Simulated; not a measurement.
**Quasiparticle gap of ZrO2 (P2_1/c)**

Aim: the quasiparticle gap of ZrO2 (P2_1/c), starting from LDA.

Method: LDA, then G0W0 on it, plane waves, PAW.

**What was measured.**

- Gap 4.61 eV: direct optical gap from Tauc plot, main transition; UV-vis diffuse reflectance, Tauc plot; powder (white zirconia pyrolysed in air at 900 C, about 1% tetragonal, some free carbon) (“Dominating role of crystal structure over defect chemistry in black and white zirconia on visible light photocatalytic activity”, 2018, pmc:5882956).

- Gap 4.85 eV: direct optical gap from Tauc plot, main transition; UV-vis diffuse reflectance, Tauc plot; powder (white zirconia pyrolysed in air at 1400 C, pure monoclinic) (“Dominating role of crystal structure over defect chemistry in black and white zirconia on visible light photocatalytic activity”, 2018, pmc:5882956).

Most raw output is cut from this account.

In doubt: masses and optical values from hybrid runs of this build are listed as unsure (in some of the runs), which bears on the screening that GW takes from such a start.

## 1. The structure

The structure is monoclinic, space group P2_1/c (No. 14). The conventional cell has a = 5.149 Å, b = 5.202 Å, c = 5.323 Å, α = 90.00°, β = 99.16°, γ = 90.00°. Zr has 7 O at 2.05 to 2.27 Å nearest. Nearest to O lie 4 Zr at 2.15 to 2.27 Å. O has 3 Zr at 2.05 to 2.16 Å nearest. Farther neighbours and most contacts between anions are not listed.

The cell and positions come from the Crystallography Open Database and are kept as given unless a step says otherwise. The default PAW set here is soft_2. Its files were made with PBE.

## 2. The LDA band structure

Levels along a band path and on the mesh show where this functional puts the band edges.

This step: DFT, LDA, plane waves, PAW.

The input, input.yaml:

```yaml
crystal:
  lattice:
    - [5.1487, 0.0, 0.0]
    - [0.0, 5.2023, 0.0]
    - [-0.8477618041, 0.0, 5.2551587544]
  atoms:
    - { symbol: Zr, position: [0.2762, 0.0397, 0.209] }
    - { symbol: Zr, position: [0.7238, 0.5397, 0.291] }
    - { symbol: Zr, position: [0.7238, 0.9603, 0.791] }
    - { symbol: Zr, position: [0.2762, 0.4603, 0.709] }
    - { symbol: O, position: [0.449, 0.7559, 0.4792] }
    - { symbol: O, position: [0.551, 0.2559, 0.0208] }
    - { symbol: O, position: [0.551, 0.2441, 0.5208] }
    - { symbol: O, position: [0.449, 0.7441, 0.9792] }
    - { symbol: O, position: [0.0694, 0.3315, 0.3463] }
    - { symbol: O, position: [0.9306, 0.8315, 0.1537] }
    - { symbol: O, position: [0.9306, 0.6685, 0.6537] }
    - { symbol: O, position: [0.0694, 0.1685, 0.8463] }
kpoints:
  mp_grid: { grid: [4, 4, 4] }
  band_path:
    path:
      - [0.0, 0.0, 0.0]
      - [0.0, 0.5, 0.0]
      - [0.0, 0.5, 0.5]
      - [0.0, 0.0, 0.5]
      - [0.0, 0.0, 0.0]
      - [-0.5, 0.0, 0.5]
      - [-0.5, 0.5, 0.5]
      - [0.0, 0.5, 0.0]
      - [-0.5, 0.5, 0.0]
      - [-0.5, 0.0, 0.0]
      - [0.0, 0.0, 0.0]
    npoints: 10
hamiltonian:
  xc: lda
scf:
  occupations: { method: fermi_dirac, width: 0.02 }
  n_extra_bands: 8
output:
  eigenvalues: true
```

Started as:

```
$ dft run input.yaml --threads 32 --pin off --max-ram 129024MiB --backend cuda --events-out ev --progress --plain --runs-dir out --devices 1 --max-vram 157GiB  # rebuilt from the run's record
```

The job ended after 1.9 s (1 × NVIDIA GB200 with 32 threads of Arm Neoverse V2, shared host; peak memory 1.1 GiB; 4.2 s of CPU time).

Numbers from this step:

```yaml
filled_bands: 48
gap: 3.555 eV
valence_top_at: Γ
conduction_bottom_at: Y_2
least_direct_gap: 3.629 eV
```

Over mesh and path the gap is 3.555 eV, from k = Γ to k = (-0.500, 0.000, 0.000). The least direct gap found is 3.629 eV, at k = (-0.500, 0.000, 0.000).

Electronic bands along the path, in eV, zero at the top of the highest nominally filled band:

```
  point  band 45  band 46  band 47  band 48  band 49  band 50  band 51  band 52
      Γ    -0.60    -0.51    -0.22     0.00     3.91     4.29     4.56     4.83
halfway    -0.86    -0.76    -0.29    -0.21     4.33     4.42     4.61     4.69
      Z    -0.83    -0.83    -0.43    -0.43     4.42     4.42     4.81     4.81
halfway    -0.80    -0.80    -0.53    -0.53     4.36     4.36     4.60     4.60
      D    -0.90    -0.90    -0.65    -0.65     4.27     4.27     4.42     4.42
halfway    -0.77    -0.77    -0.60    -0.60     4.18     4.18     4.56     4.56
      B    -0.76    -0.76    -0.47    -0.47     4.16     4.16     4.46     4.46
halfway    -0.65    -0.57    -0.39    -0.24     3.99     4.32     4.32     4.76
      Γ    -0.60    -0.51    -0.22     0.00     3.91     4.29     4.56     4.83
halfway    -0.88    -0.64    -0.54    -0.17     4.07     4.09     4.47     4.79
      A    -0.95    -0.95    -0.48    -0.48     3.75     3.75     4.82     4.82
halfway    -0.79    -0.79    -0.64    -0.64     3.81     3.81     4.71     4.71
      E    -1.02    -1.02    -0.71    -0.71     3.98     3.98     4.53     4.53
halfway    -0.99    -0.99    -0.61    -0.61     4.16     4.16     4.72     4.72
      Z    -0.83    -0.83    -0.43    -0.43     4.42     4.42     4.81     4.81
halfway    -0.83    -0.83    -0.61    -0.61     4.25     4.25     4.67     4.67
     C2    -0.94    -0.94    -0.57    -0.57     4.20     4.20     4.53     4.53
halfway    -0.87    -0.66    -0.61    -0.35     3.85     4.08     4.59     4.80
     Y2    -0.72    -0.56    -0.42    -0.07     3.55     4.45     4.49     4.67
halfway    -0.69    -0.56    -0.50    -0.04     3.88     4.15     4.48     4.70
      Γ    -0.60    -0.51    -0.22     0.00     3.91     4.29     4.56     4.83
```

## 3. The quasiparticle correction

G0W0 replaces the xc potential by a self-energy built once from the orbitals of the start. Levels are corrected in the window of bands that the input names, at points of the mesh.

This step: G0W0 on LDA, plane waves, PAW.

input.yaml: that of step 2 with these lines changed.

```diff
@@ -20,22 +20,12 @@
   mp_grid: { grid: [4, 4, 4] }
-  band_path:
-    path:
-      - [0.0, 0.0, 0.0]
-      - [0.0, 0.5, 0.0]
-      - [0.0, 0.5, 0.5]
-      - [0.0, 0.0, 0.5]
-      - [0.0, 0.0, 0.0]
-      - [-0.5, 0.0, 0.5]
-      - [-0.5, 0.5, 0.5]
-      - [0.0, 0.5, 0.0]
-      - [-0.5, 0.5, 0.0]
-      - [-0.5, 0.0, 0.0]
-      - [0.0, 0.0, 0.0]
-    npoints: 10
 hamiltonian:
   xc: lda
+  pseudopotentials: { kind: paw, source: dft }
 scf:
-  occupations: { method: fermi_dirac, width: 0.02 }
-  n_extra_bands: 8
-output:
-  eigenvalues: true
+  occupations: { method: fixed }
+gw:
+  n_empty_bands: 1916
+  ecut_chi: 330.0
+  qp_bands: [v4, c4]
+  qp_kpoints: band_edges
+  screening: { model: contour_deformation }
```

Elapsed: 5 min, on 1 × NVIDIA GB200 with 32 threads; peak memory 26 GiB.

This step gave:

```yaml
bands_summed: 1964
rpa_eps_infinity_on_this_mesh_eigenvalues: 4.839, 5.281, 5.298
plane_waves_in_the_screening_matrix: 1897
q_points_in_the_mesh: 64
g0w0_gap_over_the_corrected_points: 5.363 eV
k_of_the_valence_top: 0, 0, 0
k_of_the_conduction_bottom: -0.5, 0, 0
starting_gap_on_the_mesh: 3.555 eV
z_at_the_valence_top: 0.7395
z_at_the_conduction_bottom: 0.8009
least_direct_g0w0_gap_over_the_corrected_points: 5.434 eV
```

Over 24 of 30 irreducible mesh points the G0W0 gap is 5.363 eV, from k = Γ to k = (-0.500, 0.000, 0.000). The LDA gap of this run on the mesh is 3.555 eV. The two states that bound the G0W0 gap lie that far apart at the start, so the correction of the gap is 5.363 − 3.555 = +1.808 eV. The start of this run differs from the step before in files (soft_2 PAW and hard PAW) and plane-wave cutoff (420 eV and 930 eV).

Labels follow the order of the start: v1 is the top filled band, c1 the lowest empty one; levels that stay degenerate share a row, the window can cut a multiplet, doubted levels are not marked in this list, bands outside the window were not corrected, and the list may be a part of the corrected levels. The levels before and after the correction (eV, zero at the valence-band top of each column):

```
           conduction bottom  valence top
Kohn-Sham               3.56         0.00
     G0W0               5.36         0.00
```

|  | level | occupation | energy (eV) |
| --- | --- | --- | --- |
| Kohn-Sham | Γ v3 | 2 | -0.508 |
| Kohn-Sham | Γ v2 | 2 | -0.220 |
| Kohn-Sham | Γ v1 | 2 | 0.000 |
| Kohn-Sham | Γ c1 | 0 | 3.911 |
| Kohn-Sham | Γ c2 | 0 | 4.292 |
| Kohn-Sham | Γ c3 | 0 | 4.560 |
| Kohn-Sham | (-0.5 0 0) v3 | 2 | -0.562 |
| Kohn-Sham | (-0.5 0 0) v2 | 2 | -0.423 |
| Kohn-Sham | (-0.5 0 0) v1 | 2 | -0.075 |
| Kohn-Sham | (-0.5 0 0) c1 | 0 | 3.555 |
| Kohn-Sham | (-0.5 0 0) c2 | 0 | 4.452 |
| Kohn-Sham | (-0.5 0 0) c3 | 0 | 4.494 |
| G0W0 | Γ v3 | 2 | -0.545 |
| G0W0 | Γ v2 | 2 | -0.252 |
| G0W0 | Γ v1 | 2 | 0.000 |
| G0W0 | Γ c1 | 0 | 5.735 |
| G0W0 | Γ c2 | 0 | 6.220 |
| G0W0 | Γ c3 | 0 | 6.403 |
| G0W0 | (-0.5 0 0) v3 | 2 | -0.589 |
| G0W0 | (-0.5 0 0) v2 | 2 | -0.443 |
| G0W0 | (-0.5 0 0) v1 | 2 | -0.071 |
| G0W0 | (-0.5 0 0) c1 | 0 | 5.363 |
| G0W0 | (-0.5 0 0) c2 | 0 | 6.320 |
| G0W0 | (-0.5 0 0) c3 | 0 | 6.354 |

The parts of the quasiparticle energy for the two states that bound the G0W0 gap, in eV on the run's own scale (QP = start + Σx + Σc − Vxc, with Σc at the quasiparticle energy):

```csv
edge,k,band,start,Σx,Σc,Vxc,Z,QP
valence top,Γ,48,10.069,−25.641,4.065,−20.716,0.740,9.210
conduction bottom,"(-0.500, 0.000, 0.000)",49,13.625,−10.993,−5.238,−17.180,0.801,14.573
```

## 4. Spin-orbit coupling

This run has two-component orbitals with spin-orbit coupling.

This step: DFT, LDA with spin-orbit coupling, plane waves, PAW.

input.yaml: that of step 3 with these lines changed.

```diff
@@ -20,12 +20,22 @@
   mp_grid: { grid: [4, 4, 4] }
+  band_path:
+    path:
+      - [0.0, 0.0, 0.0]
+      - [0.0, 0.5, 0.0]
+      - [0.0, 0.5, 0.5]
+      - [0.0, 0.0, 0.5]
+      - [-0.5, 0.0, 0.5]
+      - [-0.5, 0.5, 0.5]
+      - [-0.5, 0.5, 0.0]
+      - [-0.5, 0.0, 0.0]
+    npoints: 1
 hamiltonian:
   xc: lda
-  pseudopotentials: { kind: paw, source: dft }
 scf:
   occupations: { method: fixed }
-gw:
-  n_empty_bands: 1916
-  ecut_chi: 330.0
-  qp_bands: [v4, c4]
-  qp_kpoints: band_edges
-  screening: { model: contour_deformation }
+  n_extra_bands: 16
+magnetization:
+  noncollinear: true
+  spin_orbit: true
+output:
+  eigenvalues: true
```

Run time: 2 s. Hardware: 1 × NVIDIA GB200 with 32 threads; peak memory 1.3 GiB; 10 s of CPU time.

Numbers from this step:

```yaml
gap: 3.555 eV
valence_top_at: Γ
conduction_bottom_at: Y_2
least_direct_gap: 3.630 eV
```

Over mesh and listed points the gap is 3.555 eV, from k = Γ to k = (-0.500, 0.000, 0.000). The least direct gap found is 3.630 eV, at k = (-0.500, 0.000, 0.000). LDA+SOC against LDA: 3.555 − 3.555 = +0.000 eV, with the same mesh, set of files (read in its fully relativistic form for the spin-orbit run) and cutoff, and both edges at the same k points. The spin-orbit run sees mesh and listed points alone, so its gap is an upper bound: the coupling can move an edge off these points, and the change over the zone, its sign included where it is small, is not known.

## 5. Side by side

Each gap is the least one over the points named; times are wall times on shared hosts, not benchmarks. A G0W0 time includes the run's own self-consistent start. Runs with listed points see these and the mesh alone, so an edge that moves elsewhere is missed. Rows marked * are further runs, not shown as steps, whose inputs differ from the G0W0 step on the same start in the columns given; solver thresholds can differ too.

| level | mesh | files, cutoff | bands summed, screening | points | gap (eV) | valence top | conduction bottom | least direct gap (eV) | time |
| --- | --- | --- | --- | --- | --- | --- | --- | --- | --- |
| LDA | 4×4×4 | soft_2 PAW, 420 eV | - | mesh and path | 3.555 | Γ | (-0.500, 0.000, 0.000) | 3.629 | 1.9 s |
| LDA+SOC | 4×4×4 | soft_2 PAW, 420 eV | - | mesh and listed points | 3.555 | Γ | (-0.500, 0.000, 0.000) | 3.630 | 2 s |
| G0W0@LDA* | 4×4×4 | hard PAW, 930 eV | 521, 130 eV | 24 of 30 irreducible mesh points | 5.189 | Γ | (-0.500, 0.000, 0.000) | 5.267 | 38 s |
| G0W0@LDA* | 4×4×4 | hard PAW, 930 eV | 1020, 210 eV | 24 of 30 irreducible mesh points | 5.285 | Γ | (-0.500, 0.000, 0.000) | 5.359 | 100 s |
| G0W0@LDA | 4×4×4 | hard PAW, 930 eV | 1964, 330 eV | 24 of 30 irreducible mesh points | 5.363 | Γ | (-0.500, 0.000, 0.000) | 5.434 | 5 min |
| G0W0@LDA* | 6×6×6 | hard PAW, 930 eV | 521, 130 eV | 66 of 80 irreducible mesh points | 5.188 | Γ | (-0.500, 0.000, 0.000) | 5.260 | 5.5 min |

Computed less measured, in eV, for the reports listed at the start; nothing is added to the computed values:

| row | computed (eV) | 4.61 eV (2018) | 4.85 eV (2018) |
| --- | --- | --- | --- |
| LDA, gap | 3.555 | −1.055 | −1.295 |
| LDA+SOC, gap | 3.555 | −1.055 | −1.295 |
| G0W0@LDA, gap | 5.363 | +0.753 | +0.513 |
| G0W0@LDA, least direct gap | 5.434 | +0.824 | +0.584 |

## 6. Outcome

| Item | Value |
| --- | --- |
| LDA gap over mesh and path | 3.555 eV, from k = Γ to k = (-0.500, 0.000, 0.000) |
| G0W0@LDA gap over 24 of 30 irreducible mesh points | 5.363 eV, from k = Γ to k = (-0.500, 0.000, 0.000) |
| LDA+SOC gap over mesh and listed points | 3.555 eV |
| GW settings | 4×4×4 mesh, 1916 empty bands, screening to 330 eV, hard PAW files |
| known limits | finite bands, screening cutoff and k mesh; no spin-orbit coupling in G0W0 |

Over 24 of 30 irreducible mesh points the G0W0 gap is 5.363 eV, from k = Γ to k = (-0.500, 0.000, 0.000). The LDA gap of this run on the mesh is 3.555 eV. The two states that bound the G0W0 gap lie that far apart at the start, so the correction of the gap is 5.363 − 3.555 = +1.808 eV. The valence state moves by 9.210 − 10.069 = −0.859 eV and the conduction state by 14.573 − 13.625 = +0.948 eV, on the run's own scale; with 521 bands the edge states move by −0.407 and +1.227 eV, so the split between the edges depends on the bands and cutoff. Both edges that LDA shows over mesh and path lie at k points where levels were corrected. Levels at other points were not corrected, so a lower G0W0 gap elsewhere in the zone is not ruled out. From 521 bands and 130 eV to 1964 bands and 330 eV the gap moves by 5.363 − 5.189 = +0.174 eV (rung by rung 5.189, 5.285, 5.363 eV); bands and screening cutoff rise together, so their parts are not told apart. A line in one over the bands through the two highest rungs gives 5.363 + (5.363 − 5.285) × 1020 / (1964 − 1020) = 5.447 eV, and through the pair below 5.285 + (5.285 − 5.189) × 521 / (1020 − 521) = 5.385 eV. The two differ by 0.062 eV, not under the 0.030 eV asked, so the law does not hold well over these rungs and the limit is not known. With the 6×6×6 mesh in place of the 4×4×4 mesh and all else as in the G0W0@LDA row with 521 bands, the gap differs by 5.188 − 5.189 = −0.001 eV, and that of the start by 3.555 − 3.555 = +0.000 eV. G0W0 on other starts in this series, not shown as steps and not all at these settings: 5.808 eV on HSE06 (4×4×4, hard PAW, 1020 bands, 210 eV) and 6.037 eV on PBE0 (4×4×4, hard PAW, 1020 bands, 210 eV). LDA+SOC against LDA: 3.555 − 3.555 = +0.000 eV, with the same mesh, set of files (read in its fully relativistic form for the spin-orbit run) and cutoff, and both edges at the same k points. The spin-orbit run sees mesh and listed points alone, so its gap is an upper bound: the coupling can move an edge off these points, and the change over the zone, its sign included where it is small, is not known. What spin-orbit coupling does to the G0W0 levels was not computed, so no sum with the G0W0 gap is formed. Against experiment, G0W0@LDA at 5.363 eV lies +0.753 eV from 4.61 eV (2018) and +0.513 eV from 4.85 eV (2018). The reports themselves run from 4.61 eV to 4.85 eV. The differences hold parts that these runs do not separate: finite bands, cutoffs and mesh, points of the zone that were not corrected, the start of G0W0, spin-orbit coupling missing from it, static nuclei, no electron-hole attraction, and what each experiment reads as the gap. How much each gives is not known from the steps shown. The G0W0 runs are scalar-relativistic. G0W0 is shown with one set of atomic data (hard PAW), so the error from the files is not known here.

[Paths, hosts, dates, memory and timing lines, banners, echoed tables and standing remarks are left out of the program output.]

[Logs are printed without paths, hosts, clocks, repeated set-up lines and the standing remarks that a program may print on its own settings, such as how far it seeks lower states.]

[Runs of the session that timed out or met a known fault of the program may be left out.]

[Cells called generated may have been cut or substituted from an entry of the Crystallography Open Database or the Materials Project.]

[Hosts, paths, dates, database ids (printed as entryN), source tags and the programs' standing remarks are cut or masked in the printed files.]

[Where an RPA ε∞ is given, it is that of the G0W0 mesh and is not shown converged in it. Names of k-points follow the symmetry that the program found, which can be lower than the space group named. Band edges on a path are those of the sampled points; other points can move an edge, and change direct to indirect where valleys lie close.]

[Hybrid gaps are those of their k-mesh and are not shown converged in it.]
